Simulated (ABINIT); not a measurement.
# Beyond one shot: CaF2 (Fluorite), part 3 of 3

Wanted: G0W0 and self-consistent gaps of CaF2 (Fluorite), with the cost of the cycles.

ABINIT 10.8.3; LDA and many-body steps on it, plane waves. Known limits of the many-body steps: not at the basis limit; coarse k mesh.

So far. Step 10 (evGW, cycle 1): Against G0W0 in ABINIT (4×4×4 mesh, 38 bands, screening to 106.1 eV, Godby-Needs plasmon pole), the gap moves by +1.559 eV. Step 13 (evGW, cycle 2): Against the cycle before, the gap moves by +0.124 eV.

## (14) Screening, 4×4×4 mesh, 38 bands, screening to 106.1 eV

This step: RPA screening on LDA, plane waves, norm-conserving pseudopotentials.

Contents of run.abi:

```
acell 3*1.0 Angstrom
rprim 
  0.000000000000 2.731000000000 2.731000000000
  2.731000000000 0.000000000000 2.731000000000
  2.731000000000 2.731000000000 -0.000000000000
ntypat 2
znucl 20 9
natom 3
typat 1 2 2
xred 
  0.000000000000 0.000000000000 0.000000000000
  0.250000000000 0.250000000000 0.250000000000
  0.750000000000 0.750000000000 0.750000000000
pp_dirpath "pseudos"
pseudos "Ca.upf, F.upf"
ecut 36
ngkpt 4 4 4
nshiftk 1
shiftk 0 0 0
kptopt 1
chksymbreak 0
istwfk *1
occopt 1
irdwfk 1
optdriver 3
nband 38
ecuteps 3.9
inclvkb 2
awtr 1
symchi 1
gwcalctyp 10
mbpt_sciss 6.524 eV
nqptdm 1
qptdm 
  0 0 0
indata_prefix "in"
outdata_prefix "out"
tmpdata_prefix "tmp"
```

Command:

```console
> OMP_NUM_THREADS=1 mpirun -n 4 abinit run.abi > log
```

Numbers of over 12 decimals in the logs are rounded to 6 here.

The program printed:

```text
.Version 10.8.3 of ABINIT. v10.8.2 released Aug 2026.

 Symmetries : space group Fm -3 m (#225); Bravais cF (face-center cubic)
[... echo of the input left out ...]
== DATASET  1 ==================================================================
-   mpi_nproc: 4, omp_nthreads: 1 (-1 if OMP is not activated)

--- !DatasetInfo
iteration_state: {dtset: 1, }
dimensions: {natom: 3, nkpt: 8, mband: 38, nsppol: 1, nspinor: 1, nspden: 1, mpw: 2874, }
cutoff_energies: {ecut:  36.0, pawecutdg:  -1.0, }
[...]
[... chi0 elements left out ...]
 For q-point:  0.000010 0.000020 0.000030
  dielectric constant =   1.8485
  dielectric constant without local fields =   1.9469

  Average fulfillment of the sum rule on Im[epsilon] for q-point    1 :     37.01  [%]
[... wings left out ...]
== END DATASET(S) ==============================================================
================================================================================

 -outvars: echo values of variables after computation  --------
           etotal      0.0000000000E+00
            nband          38
             nkpt           8
          spgroup         225
 [... the other variables as echoed above ...]

 Calculation completed.
```

The job ended after 2.7 s (4 MPI ranks of Arm Neoverse V2, shared host; peak memory 0.13 GiB; 10 s of CPU time).

Numbers from this step:

```
ε∞ with local fields, on this mesh, along the program's q direction : 1.849
the same without local fields                                       : 1.947
plasma frequency                                                    : 28.50 eV
plane waves in the screening matrix                                 : 113
```

This screening uses the functional's bands under a rigid shift, the mean opening of the cycle before.

## (15) Screening, 4×4×4 mesh, 38 bands, screening to 106.1 eV

This step: RPA screening on LDA from quasiparticle energies, plane waves, norm-conserving pseudopotentials.

Edit run.abi of step 14 so:

```diff
@@ -30,7 +30,13 @@
 symchi 1
+irdqps 1
 gwcalctyp 10
-mbpt_sciss 6.524 eV
-nqptdm 1
+nqptdm 7
 qptdm 
-  0 0 0
+  0.2500000000 0.0000000000 0.0000000000
+  0.5000000000 0.0000000000 0.0000000000
+  0.2500000000 0.2500000000 0.0000000000
+  0.5000000000 0.2500000000 0.0000000000
+  -0.2500000000 0.2500000000 0.0000000000
+  0.5000000000 0.5000000000 0.0000000000
+  -0.2500000000 0.5000000000 0.2500000000
 indata_prefix "in"
```

Contents of mrgscr.stdin:

```
2
merged
q0_SCR
out_SCR
1
```

Command:

```console
> OMP_NUM_THREADS=1 mpirun -n 4 abinit run.abi > log; mrgscr < mrgscr.stdin
```

The program printed:

```text
.Version 10.8.3 of ABINIT. v10.8.2 released Aug 2026.

 Symmetries : space group Fm -3 m (#225); Bravais cF (face-center cubic)
[... echo of the input left out ...]
== DATASET  1 ==================================================================
-   mpi_nproc: 4, omp_nthreads: 1 (-1 if OMP is not activated)

--- !DatasetInfo
iteration_state: {dtset: 1, }
dimensions: {natom: 3, nkpt: 8, mband: 38, nsppol: 1, nspinor: 1, nspden: 1, mpw: 2874, }
cutoff_energies: {ecut:  36.0, pawecutdg:  -1.0, }
[...]
q-point number  1        q = ( 0.250000, 0.000000, 0.000000) [r.l.u.]
--------------------------------------------------------------------------------
[... chi0 elements left out ...]
  Average fulfillment of the sum rule on Im[epsilon] for q-point    2 :     56.96  [%]

--------------------------------------------------------------------------------
  q-point number  2        q = ( 0.500000, 0.000000, 0.000000) [r.l.u.]
--------------------------------------------------------------------------------
[... chi0 elements left out ...]
  Average fulfillment of the sum rule on Im[epsilon] for q-point    3 :     47.17  [%]

 [... 5 further q-points ...]
```

Run time: 4.1 s. Hardware: 4 MPI ranks; peak memory 0.46 GiB.

Numbers from this step:

| Quantity | Value |
| --- | --- |
| plasma frequency | 28.50 eV |
| plane waves in the screening matrix | 113 |

This screening reads the quasiparticle levels of the cycle before.

## (16) evGW, cycle 3

This step: evGW on LDA, plane waves, norm-conserving pseudopotentials.

Edit run.abi of step 15 so:

```diff
@@ -24,12 +24,10 @@
 irdwfk 1
-optdriver 3
+optdriver 4
 nband 38
-ecuteps 3.9
-inclvkb 2
-awtr 1
-symchi 1
-irdqps 1
 gwcalctyp 10
-nqptdm 7
-qptdm 
+ecutsigx 36
+symsigma 1
+nkptgw 8
+kptgw 
+  0.0000000000 0.0000000000 0.0000000000
   0.2500000000 0.0000000000 0.0000000000
@@ -41,2 +39,15 @@
   -0.2500000000 0.5000000000 0.2500000000
+bdgw 
+  7 18
+  7 18
+  7 18
+  7 18
+  7 18
+  7 18
+  7 18
+  7 18
+ecuteps 3.9
+irdscr 1
+ppmodel 1
+irdqps 1
 indata_prefix "in"
```

Command:

```console
> OMP_NUM_THREADS=1 mpirun -n 4 abinit run.abi > log
```

The program printed:

```text
.Version 10.8.3 of ABINIT. v10.8.2 released Aug 2026.

 Symmetries : space group Fm -3 m (#225); Bravais cF (face-center cubic)
[... echo of the input left out ...]
== DATASET  1 ==================================================================
-   mpi_nproc: 4, omp_nthreads: 1 (-1 if OMP is not activated)

--- !DatasetInfo
iteration_state: {dtset: 1, }
dimensions: {natom: 3, nkpt: 8, mband: 38, nsppol: 1, nspinor: 1, nspden: 1, mpw: 2874, }
cutoff_energies: {ecut:  36.0, pawecutdg:  -1.0, }
[...]
.  kptgw no:  3; Maximum DeltaE = (   0.005   0.000) for band index:  3
[...]
.  kptgw no:  7; Maximum DeltaE = (   0.005  -0.000) for band index:  1
.  kptgw no:  8; Maximum DeltaE = (   0.005  -0.000) for band index:  2

== END DATASET(S) ==============================================================
================================================================================

 -outvars: echo values of variables after computation  --------
           etotal      0.0000000000E+00
            nband          38
             nkpt           8
          spgroup         225
 [... the other variables as echoed above ...]

 Calculation completed.
```

Run time: 18 s. Hardware: 4 MPI ranks; peak memory 0.96 GiB; 70 s of CPU time.

This step gave:

```yaml
quasiparticle_gap_on_the_mesh: 12.43 eV
gap_of_the_density_functional_on_the_mesh: 6.948 eV
k_of_the_valence_top: 0.5, 0.5, 0
k_of_the_conduction_bottom: 0, 0, 0
least_direct_quasiparticle_gap_on_the_computed_points: 12.75 eV
```

Against the cycle before, the gap moves by +0.014 eV.

## (17) Screening, 4×4×4 mesh, 38 bands, screening to 106.1 eV

This step: RPA screening on LDA, plane waves, norm-conserving pseudopotentials.

Contents of run.abi:

```
acell 3*1.0 Angstrom
rprim 
  0.000000000000 2.731000000000 2.731000000000
  2.731000000000 0.000000000000 2.731000000000
  2.731000000000 2.731000000000 -0.000000000000
ntypat 2
znucl 20 9
natom 3
typat 1 2 2
xred 
  0.000000000000 0.000000000000 0.000000000000
  0.250000000000 0.250000000000 0.250000000000
  0.750000000000 0.750000000000 0.750000000000
pp_dirpath "pseudos"
pseudos "Ca.upf, F.upf"
ecut 36
ngkpt 4 4 4
nshiftk 1
shiftk 0 0 0
kptopt 1
chksymbreak 0
istwfk *1
occopt 1
irdwfk 1
optdriver 3
nband 38
ecuteps 3.9
inclvkb 2
awtr 1
symchi 1
gwcalctyp 10
mbpt_sciss 6.538 eV
nqptdm 1
qptdm 
  0 0 0
indata_prefix "in"
outdata_prefix "out"
tmpdata_prefix "tmp"
```

The program printed:

```text
.Version 10.8.3 of ABINIT. v10.8.2 released Aug 2026.

 Symmetries : space group Fm -3 m (#225); Bravais cF (face-center cubic)
[... echo of the input left out ...]
== DATASET  1 ==================================================================
-   mpi_nproc: 4, omp_nthreads: 1 (-1 if OMP is not activated)

--- !DatasetInfo
iteration_state: {dtset: 1, }
dimensions: {natom: 3, nkpt: 8, mband: 38, nsppol: 1, nspinor: 1, nspden: 1, mpw: 2874, }
cutoff_energies: {ecut:  36.0, pawecutdg:  -1.0, }
[...]
[... chi0 elements left out ...]
 For q-point:  0.000010 0.000020 0.000030
  dielectric constant =   1.8480
  dielectric constant without local fields =   1.9463

  Average fulfillment of the sum rule on Im[epsilon] for q-point    1 :     37.02  [%]
[... wings left out ...]
== END DATASET(S) ==============================================================
================================================================================

 -outvars: echo values of variables after computation  --------
           etotal      0.0000000000E+00
            nband          38
             nkpt           8
          spgroup         225
 [... the other variables as echoed above ...]

 Calculation completed.
```

It took 2.7 s on 4 MPI ranks; peak memory 0.13 GiB; 11 s of CPU time.

Numbers from this step:

| Item | Value |
| --- | --- |
| ε∞ with local fields, on this mesh, along the program's q direction | 1.848 |
| the same without local fields | 1.946 |
| plasma frequency | 28.50 eV |
| plane waves in the screening matrix | 113 |

This screening uses the functional's bands under a rigid shift, the mean opening of the cycle before.

## (18) Screening, 4×4×4 mesh, 38 bands, screening to 106.1 eV

This step: RPA screening on LDA from quasiparticle energies, plane waves, norm-conserving pseudopotentials.

Edit run.abi of step 17 so:

```diff
@@ -30,7 +30,13 @@
 symchi 1
+irdqps 1
 gwcalctyp 10
-mbpt_sciss 6.538 eV
-nqptdm 1
+nqptdm 7
 qptdm 
-  0 0 0
+  0.2500000000 0.0000000000 0.0000000000
+  0.5000000000 0.0000000000 0.0000000000
+  0.2500000000 0.2500000000 0.0000000000
+  0.5000000000 0.2500000000 0.0000000000
+  -0.2500000000 0.2500000000 0.0000000000
+  0.5000000000 0.5000000000 0.0000000000
+  -0.2500000000 0.5000000000 0.2500000000
 indata_prefix "in"
```

mrgscr.stdin is that of step 15.

Command:

```console
> OMP_NUM_THREADS=1 mpirun -n 4 abinit run.abi > log; mrgscr < mrgscr.stdin
```

The program printed:

```text
.Version 10.8.3 of ABINIT. v10.8.2 released Aug 2026.

 Symmetries : space group Fm -3 m (#225); Bravais cF (face-center cubic)
[... echo of the input left out ...]
== DATASET  1 ==================================================================
-   mpi_nproc: 4, omp_nthreads: 1 (-1 if OMP is not activated)

--- !DatasetInfo
iteration_state: {dtset: 1, }
dimensions: {natom: 3, nkpt: 8, mband: 38, nsppol: 1, nspinor: 1, nspden: 1, mpw: 2874, }
cutoff_energies: {ecut:  36.0, pawecutdg:  -1.0, }
[...]
q-point number  1        q = ( 0.250000, 0.000000, 0.000000) [r.l.u.]
--------------------------------------------------------------------------------
[... chi0 elements left out ...]
  Average fulfillment of the sum rule on Im[epsilon] for q-point    2 :     56.98  [%]

--------------------------------------------------------------------------------
  q-point number  2        q = ( 0.500000, 0.000000, 0.000000) [r.l.u.]
--------------------------------------------------------------------------------
[... chi0 elements left out ...]
  Average fulfillment of the sum rule on Im[epsilon] for q-point    3 :     47.19  [%]

 [... 5 further q-points ...]
```

It took 4.3 s on 4 MPI ranks; peak memory 0.46 GiB.

This step gave:

```
plasma frequency                    : 28.50 eV
plane waves in the screening matrix : 113
```

This screening reads the quasiparticle levels of the cycle before.

## (19) evGW, cycle 4

This step: evGW on LDA, plane waves, norm-conserving pseudopotentials.

Edit run.abi of step 18 so:

```diff
@@ -24,12 +24,10 @@
 irdwfk 1
-optdriver 3
+optdriver 4
 nband 38
-ecuteps 3.9
-inclvkb 2
-awtr 1
-symchi 1
-irdqps 1
 gwcalctyp 10
-nqptdm 7
-qptdm 
+ecutsigx 36
+symsigma 1
+nkptgw 8
+kptgw 
+  0.0000000000 0.0000000000 0.0000000000
   0.2500000000 0.0000000000 0.0000000000
@@ -41,2 +39,15 @@
   -0.2500000000 0.5000000000 0.2500000000
+bdgw 
+  7 18
+  7 18
+  7 18
+  7 18
+  7 18
+  7 18
+  7 18
+  7 18
+ecuteps 3.9
+irdscr 1
+ppmodel 1
+irdqps 1
 indata_prefix "in"
```

Command:

```console
> OMP_NUM_THREADS=1 mpirun -n 4 abinit run.abi > log
```

The program printed:

```text
.Version 10.8.3 of ABINIT. v10.8.2 released Aug 2026.

 Symmetries : space group Fm -3 m (#225); Bravais cF (face-center cubic)
[... echo of the input left out ...]
== DATASET  1 ==================================================================
-   mpi_nproc: 4, omp_nthreads: 1 (-1 if OMP is not activated)

--- !DatasetInfo
iteration_state: {dtset: 1, }
dimensions: {natom: 3, nkpt: 8, mband: 38, nsppol: 1, nspinor: 1, nspden: 1, mpw: 2874, }
cutoff_energies: {ecut:  36.0, pawecutdg:  -1.0, }
[...]
.  kptgw no:  3; Maximum DeltaE = (   0.000   0.000) for band index:  1
[...]
.  kptgw no:  7; Maximum DeltaE = (   0.001  -0.000) for band index:  1
.  kptgw no:  8; Maximum DeltaE = (   0.001   0.000) for band index:  1

== END DATASET(S) ==============================================================
================================================================================

 -outvars: echo values of variables after computation  --------
           etotal      0.0000000000E+00
            nband          38
             nkpt           8
          spgroup         225
 [... the other variables as echoed above ...]

 Calculation completed.
```

Elapsed: 18 s, on 4 MPI ranks; peak memory 0.96 GiB; 71 s of CPU time.

Numbers from this step:

```yaml
quasiparticle_gap_on_the_mesh: 12.44 eV
gap_of_the_density_functional_on_the_mesh: 6.948 eV
k_of_the_valence_top: 0.5, 0.5, 0
k_of_the_conduction_bottom: 0, 0, 0
least_direct_quasiparticle_gap_on_the_computed_points: 12.75 eV
```

Against the cycle before, the gap moves by +0.001 eV.

## (20) The runs together

Times are wall times on 4 MPI ranks of Arm Neoverse V2, shared host, good to a factor of about two. A run's time includes the screening step that it read.

| run | mesh | bands | screening cutoff (eV) | DFT gap (eV) | gap on the mesh (eV) | direct (eV) | ε∞ used | time |
| --- | --- | --- | --- | --- | --- | --- | --- | --- |
| G0W0 | 4×4×4 | 38 | 106.1 | 6.948 | 10.737 | 11.043 | 2.22 | 7.9 s |
| evGW0, cycle 1 | 4×4×4 | 38 | 106.1 | 6.948 | 11.409 | 11.726 | 2.22 | 22 s |
| evGW0, cycle 2 | 4×4×4 | 38 | 106.1 | 6.948 | 11.334 | 11.641 | 2.22 | 23 s |
| evGW0, cycle 3 | 4×4×4 | 38 | 106.1 | 6.948 | 11.328 | 11.637 | 2.22 | 23 s |
| evGW, cycle 1 | 4×4×4 | 38 | 106.1 | 6.948 | 12.296 | 12.608 | 1.89 | 24 s |
| evGW, cycle 2 | 4×4×4 | 38 | 106.1 | 6.948 | 12.420 | 12.731 | 1.85 | 24 s |
| evGW, cycle 3 | 4×4×4 | 38 | 106.1 | 6.948 | 12.434 | 12.745 | 1.85 | 24 s |
| evGW, cycle 4 | 4×4×4 | 38 | 106.1 | 6.948 | 12.435 | 12.746 | 1.85 | 25 s |

## (21) Results

| Property | Result |
| --- | --- |
| G0W0 | 10.737 eV |
| evGW0, cycle 1 | 11.409 eV |
| evGW0, cycle 2 | 11.334 eV |
| evGW0, cycle 3 | 11.328 eV |
| evGW, cycle 1 | 12.296 eV |
| evGW, cycle 2 | 12.420 eV |
| evGW, cycle 3 | 12.434 eV |
| evGW, cycle 4 | 12.435 eV |
| known limits | not at the basis limit; coarse k mesh |

What this shows: Only the bands that the input lists are updated; the others, empty or deep, keep the functional's energies or take a rigid shift. The evGW loop starts from the last levels of evGW0, so its cycles and time come on top of those. evGW0 ends at 11.33 eV, +0.59 eV from G0W0, after 3 cycles that took 53 s beside the first screening; the last moved the gap by 0.006 eV. evGW ends at 12.44 eV, +1.70 eV from G0W0, after 4 cycles that took 98 s beside the first screening; the last moved the gap by 0.001 eV. The first cycle of evGW0 takes the full correction, without the factor Z, so it overshoots the one-shot value. Bands and cutoff are finite, so the gap is not at the basis limit. The miss can reach some tenths of an eV and take either sign; the mesh is an error of its own. The 4×4×4 mesh is coarse for this cell, which bears on the long-range parts of exchange and screening. In the updated screening the q = 0 part is built from Kohn-Sham bands under a rigid shift, the other q from the quasiparticle levels.

[Paths, hosts, dates, memory and timing lines, banners, echoed tables and standing remarks are left out of the program output.]

[Logs are printed without paths, hosts, clocks, repeated set-up lines and the standing remarks that a program may print on its own settings, such as how far it seeks lower states.]

[Runs of the session that timed out or met a known fault of the program may be left out.]

[Hosts, paths, dates, database ids (printed as entryN), source tags and the programs' standing remarks are cut or masked in the printed files.]

[G0W0 gaps are taken among the corrected bands and points alone; a level outside them can change the order at an edge.]

[Where the unnamed code stands beside ABINIT at settings called matched, ABINIT's density can come from a denser mesh and the files from another edition; pairs whose starting gaps differed by over 0.03 eV were left out, so agreement reads better than it is.]
